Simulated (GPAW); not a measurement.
A computed O K-edge spectrum of one site in a crystal of Hg, Mo and O, with its zero at a photon energy of about 525.1 eV (raw 533.9 eV, less 8.8 eV of added terms; LDA puts this hole about 4 eV below PBE, itself good to a few eV). Method: GPAW, LDA, full core hole (charged cell) in a small cell, dipole transitions, broadening that rises with energy, without spin-orbit coupling.

Energy from the lowest empty level; intensity scaled to a mean of 1 over the first 20 eV:

| E (eV) | intensity |
| --- | --- |
| -2.0 | 0.00 |
| -1.0 | 0.00 |
| 0.0 | 0.42 |
| 1.0 | 1.81 |
| 2.0 | 1.36 |
| 3.0 | 0.89 |
| 4.0 | 1.30 |
| 5.0 | 1.63 |
| 6.0 | 1.03 |
| 7.0 | 0.74 |
| 8.0 | 0.64 |
| 9.0 | 0.63 |
| 10.0 | 0.81 |
| 11.0 | 1.02 |
| 12.0 | 1.21 |
| 13.0 | 1.19 |
| 14.0 | 1.04 |
| 15.0 | 0.86 |
| 16.0 | 0.73 |
| 17.0 | 0.71 |
| 18.0 | 0.77 |
| 19.0 | 0.85 |
| 20.0 | 0.88 |
| 21.0 | 0.83 |
| 22.0 | 0.75 |
| 23.0 | 0.68 |
| 24.0 | 0.63 |
| 25.0 | 0.61 |
| 26.0 | 0.64 |
| 27.0 | 0.70 |
| 28.0 | 0.77 |
| 29.0 | 0.84 |
| 30.0 | 0.89 |
| 31.0 | 0.94 |
| 32.0 | 0.96 |

Q: Which coordination does this site have?

A K edge sees empty p states; the first features are O p mixed into the empty d states of the Mo neighbours, and the broad ones above probably into the cations' higher empty bands. It is atom 8 of Hg2MoO4 (C2/c), with 1 Mo at 1.90 Å, 1 Hg at 2.17 Å and 1 Mo at 2.29 Å (distorted trigonal planar, site symmetry 1). Its main maxima below 24 eV lie at 1.3 eV (1.95), 3.7 eV (1.33), 4.9 eV (1.65), 12.4 eV (1.23) and 19.8 eV (0.88). A near-edge spectrum doesn't fix the structure by itself; it is matched against candidates. The crystal has 2 inequivalent O sites and not all are shown here, while a measurement adds them all. The holes are only 4.9 Å apart, so the shape is probably not converged with cell size; no larger cell was run here. The mesh is coarse (0.35 Å⁻¹ between points), so small maxima may be mesh ripples. The structure is a computed Materials Project entry and may be a hypothetical form.

Run times and hardware (GPAW, LDA, Hg2MoO4, 14 atoms, cutoff 500 eV), all on 4 MPI ranks of Intel Xeon Platinum 8488C (Sapphire Rapids), shared host:

| run | k-mesh | spectrum's k-mesh | empty bands | core hole | wall time |
| --- | --- | --- | --- | --- | --- |
| SCF | 2×2×3 | – | – | – | 39 s |
| core-level spectrum | 3×2×2 | 4×3×3 | 150 | FCH | 2.3 min |

[Hosts, paths, dates, database ids (printed as entryN), source tags and the programs' standing remarks are cut or masked in the printed files.]

[Lists of maxima count a maximum above −3 eV only where it reaches 4 % of the highest in the window and stands out from its surroundings by 2 % of it (1.5 % where it reaches 55 %); shoulders and weaker maxima are passed over, and of the rest the first, up to two pre-edge ones and the few strongest are named.]
